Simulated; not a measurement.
## Cost against accuracy in the optics of BaTiO3

Aim: to see which settings the spectrum of BaTiO3 depends on, and what each costs. The cell comes from an older database entry, whose edges can differ from later determinations, mostly by under a per cent.

Method: DFT, PBE, plane-wave PAW, default files, scalar-relativistic, independent-particle optical response without local fields.

Most raw output is cut from this account.

The database entry behind the starting cell differs from later determinations by our own check (c/a about 0.6 % short), so it need not match the best structure at ambient conditions.

### Step 1. Set-up

It takes space group P4mm (No. 99, tetragonal). The conventional cell has a = 4.000 Å, b = 4.000 Å, c = 4.018 Å, α = 90.00°, β = 90.00°, γ = 90.00°. Ba has 12 O at 2.79 to 2.88 Å nearest. Nearest to Ti lie 6 O at 1.89 to 2.13 Å. O has 2 Ti at 2.00 Å and 4 Ba at 2.79 to 2.88 Å nearest. O has 2 Ti at 1.89 to 2.13 Å and 4 Ba at 2.83 Å nearest. Farther neighbours and most contacts between anions are not listed.

### Step 2. Spectrum

With the density converged, the vertical transitions are summed over the zone.

input.yaml reads:

```yaml
crystal:
  lattice:
    - [3.9998, 0.0, 0.0]
    - [0.0, 3.9998, 0.0]
    - [0.0, 0.0, 4.018]
  atoms:
    - { symbol: Ba, position: [0.0, 0.0, 0.0] }
    - { symbol: Ti, position: [0.5, 0.5, 0.49] }
    - { symbol: O, position: [0.0, 0.5, 0.517] }
    - { symbol: O, position: [0.5, 0.0, 0.517] }
    - { symbol: O, position: [0.5, 0.5, 0.019] }
kpoints:
  mp_grid: { grid: [6, 6, 6] }
scf:
  occupations: { method: fixed }
hamiltonian:
  xc: pbe
  pseudopotentials: { kind: paw }
output:
  optics:
    e_range: [0, 22]
    de: 0.05
    sigma: 0.15
    nscf_kmesh: { grid: [8, 8, 8] }
    bands: { spectra_wanted_up_to: 22 }
```

The run is started by

```console
$ dft run input.yaml --threads 4 --pin off --max-ram 8192MiB --backend cpu --events-out ev --progress --plain --runs-dir out
```

The job ended after 42 s (4 threads of Arm Neoverse V2, shared host; peak memory 1.5 GiB).

This step gave:

* electronic dielectric constant ε∞, mean over x, y and z (by symmetry where fewer were run): 6.612
* absorption onset, first axis (α over 10⁴ cm⁻¹, or the direct gap if that lies higher): 2.093 eV
* main peak of Im epsilon, first axis: 4.147 eV
* photocurrent from vertical transitions in a film 500 nm thick on a perfect mirror (two passes), AM1.5G, no front reflection, all carriers collected: 12.17 mA/cm²
* least direct gap on the mesh: 2.088 eV
* bands summed: 60
* spectra valid up to: 29.79 eV
* program's estimate of the k-sum error in Im epsilon: 0.16 %
* electrons in the f-sum: 27.16

The Im ε has structure finer than the step of the table below, so its rows give means over 1 eV, whole bins alone (the curve runs from 0 to 22 eV). Peaks (eV: height): E ∥ x or y 4.2: 9.58, 7.0: 4.70, 8.8: 5.30, 19.0: 5.04; E ∥ z 4.2: 10.1, 8.8: 5.30, 19.0: 4.91.

The Im ε by photon energy; means over each step:

| photon energy (eV) | E ∥ x or y | E ∥ z |
| --- | --- | --- |
| 1 | 0 | 0 |
| 2 | 0.481 | 0.113 |
| 3 | 4.10 | 2.71 |
| 4 | 8.14 | 8.37 |
| 5 | 3.89 | 4.52 |
| 6 | 2.89 | 3.21 |
| 7 | 4.29 | 4.48 |
| 8 | 3.99 | 4.26 |
| 9 | 4.77 | 4.98 |
| 10 | 4.41 | 4.33 |
| 11 | 3.39 | 3.34 |
| 12 | 2.43 | 2.43 |
| 13 | 1.15 | 1.16 |
| 14 | 0.777 | 0.746 |
| 15 | 0.651 | 0.634 |
| 16 | 1.30 | 1.25 |
| 17 | 2.09 | 2.01 |
| 18 | 3.91 | 3.95 |
| 19 | 4.36 | 4.30 |
| 20 | 2.23 | 2.20 |
| 21 | 1.96 | 1.97 |

### Step 3. Sum at the mesh points, 8×8×8

How good is the plain sum over mesh points?

Edit input.yaml of step 2 so:

```diff
@@ -24,2 +24,3 @@
     nscf_kmesh: { grid: [8, 8, 8] }
+    kdotp_interpolation: "off"
     bands: { spectra_wanted_up_to: 22 }
```

The job ended after 19 s (4 threads; peak memory 0.59 GiB; 74 s of CPU time).

Read-outs, printed or worked out from the files:

| Quantity | Value |
| --- | --- |
| electronic dielectric constant ε∞, mean over x, y and z (by symmetry where fewer were run) | 6.610 |
| spectra valid up to | 29.80 eV |
| electrons in the f-sum | 27.15 |

The sum runs over mesh points 0.20 Å⁻¹ apart with no interpolation, so peaks are partly noise of the mesh and static values carry its error.

The runs together, line E ∥ x or y. The Im ε, E ∥ x or y by photon energy; read off at these points:

```csv
photon energy (eV),base run,"sum at the mesh points, 8×8×8"
1.50,0,0
2.00,0.0896,0.240
2.50,2.17,1.81
3.00,4.06,4.55
3.50,6.14,7.07
4.00,9.02,10.2
4.15,9.58,10.0
4.50,6.53,6.42
5.00,3.83,4.11
5.50,2.85,2.63
6.00,2.75,3.47
6.50,3.76,2.55
7.00,4.63,4.61
7.50,3.96,3.99
8.00,3.75,3.24
8.50,4.94,5.25
8.85,5.30,4.53
9.00,5.04,5.36
9.10,4.79,5.56
9.50,3.99,3.82
10.00,4.64,4.26
10.50,4.44,5.11
11.00,3.55,3.09
11.50,2.83,2.88
12.00,2.64,2.29
12.50,1.40,1.44
13.00,1.16,1.18
13.50,1.03,1.02
14.00,0.803,0.792
14.50,0.409,0.363
15.00,0.493,0.509
15.50,1.32,1.37
16.00,1.18,1.44
16.50,1.35,1.28
17.00,2.12,2.14
17.50,2.83,2.51
18.00,3.92,4.08
18.50,4.62,4.58
19.00,5.04,4.96
19.50,3.01,3.02
20.00,2.22,2.26
20.50,1.85,1.68
21.00,2.02,1.96
21.50,1.69,1.84
22.00,1.30,1.21
```

ε∞ stays at 6.61 and the least direct gap stays at 2.09 eV, in 46 % of the base run's time.

### Step 4. Norm-conserving files

Norm-conserving potentials need a higher cutoff and treat the core region otherwise than PAW, so they check the potentials.

This step: DFT, PBE, plane waves, norm-conserving files, scalar-relativistic, independent-particle optical response without local fields.

Edit input.yaml of step 3 so:

```diff
@@ -17,3 +17,3 @@
   xc: pbe
-  pseudopotentials: { kind: paw }
+  pseudopotentials: { kind: nc }
 output:
@@ -24,3 +24,2 @@
     nscf_kmesh: { grid: [8, 8, 8] }
-    kdotp_interpolation: "off"
     bands: { spectra_wanted_up_to: 22 }
```

Run time: 2.2 min. Hardware: 4 threads; peak memory 2.3 GiB; 8.6 min of CPU time.

Read-outs, printed or worked out from the files:

```
electronic dielectric constant ε∞, mean over x, y and z (by symmetry where fewer were run)                                                          : 6.617
absorption onset, first axis (α over 10⁴ cm⁻¹, or the direct gap if that lies higher)                                                               : 2.097 eV
main peak of Im epsilon, first axis                                                                                                                 : 4.154 eV
photocurrent from vertical transitions in a film 500 nm thick on a perfect mirror (two passes), AM1.5G, no front reflection, all carriers collected : 12.10 mA/cm²
least direct gap on the mesh                                                                                                                        : 2.091 eV
bands summed                                                                                                                                        : 61
spectra valid up to                                                                                                                                 : 30.91 eV
program's estimate of the k-sum error in Im epsilon                                                                                                 : 0.18 %
electrons in the f-sum                                                                                                                              : 27.77
```

The runs together, line E ∥ x or y. Table of Im ε, E ∥ x or y by photon energy; read off at these points:

```
photon energy (eV)  base run  norm-conserving files
               1.0         0                      0
               2.0    0.0896                 0.0844
               3.0      4.06                   4.05
               4.0      9.02                   8.94
               4.2      9.52                   9.51
               5.0      3.83                   3.83
               6.0      2.75                   2.74
               7.0      4.63                   4.67
               8.0      3.75                   3.74
               8.8      5.30                   5.29
               9.0      5.04                   5.05
              10.0      4.64                   4.65
              11.0      3.55                   3.57
              12.0      2.64                   2.62
              13.0      1.16                   1.15
              14.0     0.803                  0.782
              15.0     0.493                  0.475
              16.0      1.18                   1.19
              17.0      2.12                   2.17
              18.0      3.92                   4.01
              19.0      5.04                   5.20
              20.0      2.22                   2.22
              21.0      2.02                   2.07
              22.0      1.30                   1.30
```

ε∞ hardly moves (6.612 to 6.617), the least direct gap stays at 2.09 eV, the onset goes from 2.09 to 2.10 eV and the main peak stays at 4.15 eV, at 3.1 times the base run's time.

### Step 5. All-electron LAPW

An all-electron basis checks the pseudopotential approximation; it sums at mesh points, without interpolation.

This step: DFT, PBE, all-electron LAPW, scalar-relativistic, independent-particle optical response without local fields.

Edit input.yaml of step 4 so:

```diff
@@ -17,3 +17,3 @@
   xc: pbe
-  pseudopotentials: { kind: nc }
+  pseudopotentials: { kind: all_electron, lapw: {} }
 output:
```

Run time: 1.8 min. Hardware: 4 threads; peak memory 1.2 GiB.

Numbers from this step:

```
electronic dielectric constant ε∞, mean over x, y and z (by symmetry where fewer were run) : 6.589
least direct gap on the mesh                                                               : 2.083 eV
bands summed                                                                               : 82
spectra valid up to                                                                        : 32.92 eV
electrons in the f-sum                                                                     : 39.68
```

The sum runs over mesh points 0.20 Å⁻¹ apart with no interpolation, so peaks are partly noise of the mesh and static values carry its error.

The runs together, line E ∥ x or y. Im ε, E ∥ x or y against photon energy; read off at these points:

| photon energy (eV) | base run | all-electron LAPW |
| --- | --- | --- |
| 1.50 | 0 | 0 |
| 2.00 | 0.0896 | 0.253 |
| 2.50 | 2.17 | 1.84 |
| 3.00 | 4.06 | 4.57 |
| 3.50 | 6.14 | 7.08 |
| 4.00 | 9.02 | 10.2 |
| 4.15 | 9.58 | 10.0 |
| 4.50 | 6.53 | 6.40 |
| 5.00 | 3.83 | 4.13 |
| 5.50 | 2.85 | 2.63 |
| 6.00 | 2.75 | 3.46 |
| 6.50 | 3.76 | 2.54 |
| 7.00 | 4.63 | 4.60 |
| 7.50 | 3.96 | 3.97 |
| 8.00 | 3.75 | 3.24 |
| 8.50 | 4.94 | 5.24 |
| 8.85 | 5.30 | 4.53 |
| 9.00 | 5.04 | 5.36 |
| 9.10 | 4.79 | 5.56 |
| 9.50 | 3.99 | 3.82 |
| 10.00 | 4.64 | 4.25 |
| 10.50 | 4.44 | 5.10 |
| 11.00 | 3.55 | 3.10 |
| 11.50 | 2.83 | 2.90 |
| 12.00 | 2.64 | 2.27 |
| 12.50 | 1.40 | 1.43 |
| 13.00 | 1.16 | 1.18 |
| 13.50 | 1.03 | 1.03 |
| 14.00 | 0.803 | 0.792 |
| 14.50 | 0.409 | 0.358 |
| 15.00 | 0.493 | 0.505 |
| 15.50 | 1.32 | 1.37 |
| 16.00 | 1.18 | 1.43 |
| 16.50 | 1.35 | 1.28 |
| 17.00 | 2.12 | 2.15 |
| 17.50 | 2.83 | 2.51 |
| 18.00 | 3.92 | 4.08 |
| 18.50 | 4.62 | 4.58 |
| 19.00 | 5.04 | 4.98 |
| 19.50 | 3.01 | 3.05 |
| 20.00 | 2.22 | 2.25 |
| 20.50 | 1.85 | 1.68 |
| 21.00 | 2.02 | 1.96 |
| 21.50 | 1.69 | 1.83 |
| 22.00 | 1.30 | 1.21 |

ε∞ goes from 6.61 to 6.59 and the least direct gap hardly moves (2.088 to 2.083 eV), at 2.5 times the base run's time. This run lacks the estimate for the higher bands; the summed bands alone gave 6.54 in the other. Part of this change is the error of a sum at mesh points without interpolation, not the method.

### Step 6. Cost and result

Times are for 4 threads of Arm Neoverse V2, shared host. The runs compared:

| no. | run | electronic dielectric constant ε∞, mean over x, y and z (by symmetry where fewer were run) | least direct gap on the mesh (eV) | time | memory (GiB) |
| --- | --- | --- | --- | --- | --- |
| 1 | spectrum | 6.612 | 2.088 | 42 s | 1.5 |
| 2 | sum at the mesh points, 8×8×8 (k not converged) | 6.610 | 2.088 | 19 s | 0.59 |
| 3 | norm-conserving files | 6.617 | 2.091 | 2.2 min | 2.3 |
| 4 | all-electron LAPW (k not converged) | 6.589 | 2.083 | 1.8 min | 1.2 |

### Step 7. What came out

- electronic dielectric constant ε∞, mean over x, y and z (by symmetry where fewer were run) (independent particles): 6.61
- absorption onset, first axis (α over 10⁴ cm⁻¹, or the direct gap if that lies higher): 2.09 eV
- main peak of Im epsilon, first axis: 4.15 eV
- photocurrent from vertical transitions in a film 500 nm thick on a perfect mirror (two passes), AM1.5G, no front reflection, all carriers collected: 12.2 mA/cm²

ε∞ changes by under 1 % in “all-electron LAPW, against the summed bands alone”, “norm-conserving files” and “sum at the mesh points, 8×8×8”. Absorption passes 10⁴ cm⁻¹ from the direct gap on, 2.09 eV, inside the visible range. Excitons and phonon-assisted transitions are missing, and so are local fields; PBE gaps are as a rule too small, which pulls the onset down and ε∞ up. In the base run ε includes the program's bounded estimate of what the bands above those summed add. Spin-orbit coupling is left out although heavy atoms are present.

[Logs are printed without paths, hosts, clocks, repeated set-up lines and the standing remarks that a program may print on its own settings, such as how far it seeks lower states.]

[Hosts, paths, dates, database ids (printed as entryN), source tags and the programs' standing remarks are cut or masked in the printed files.]
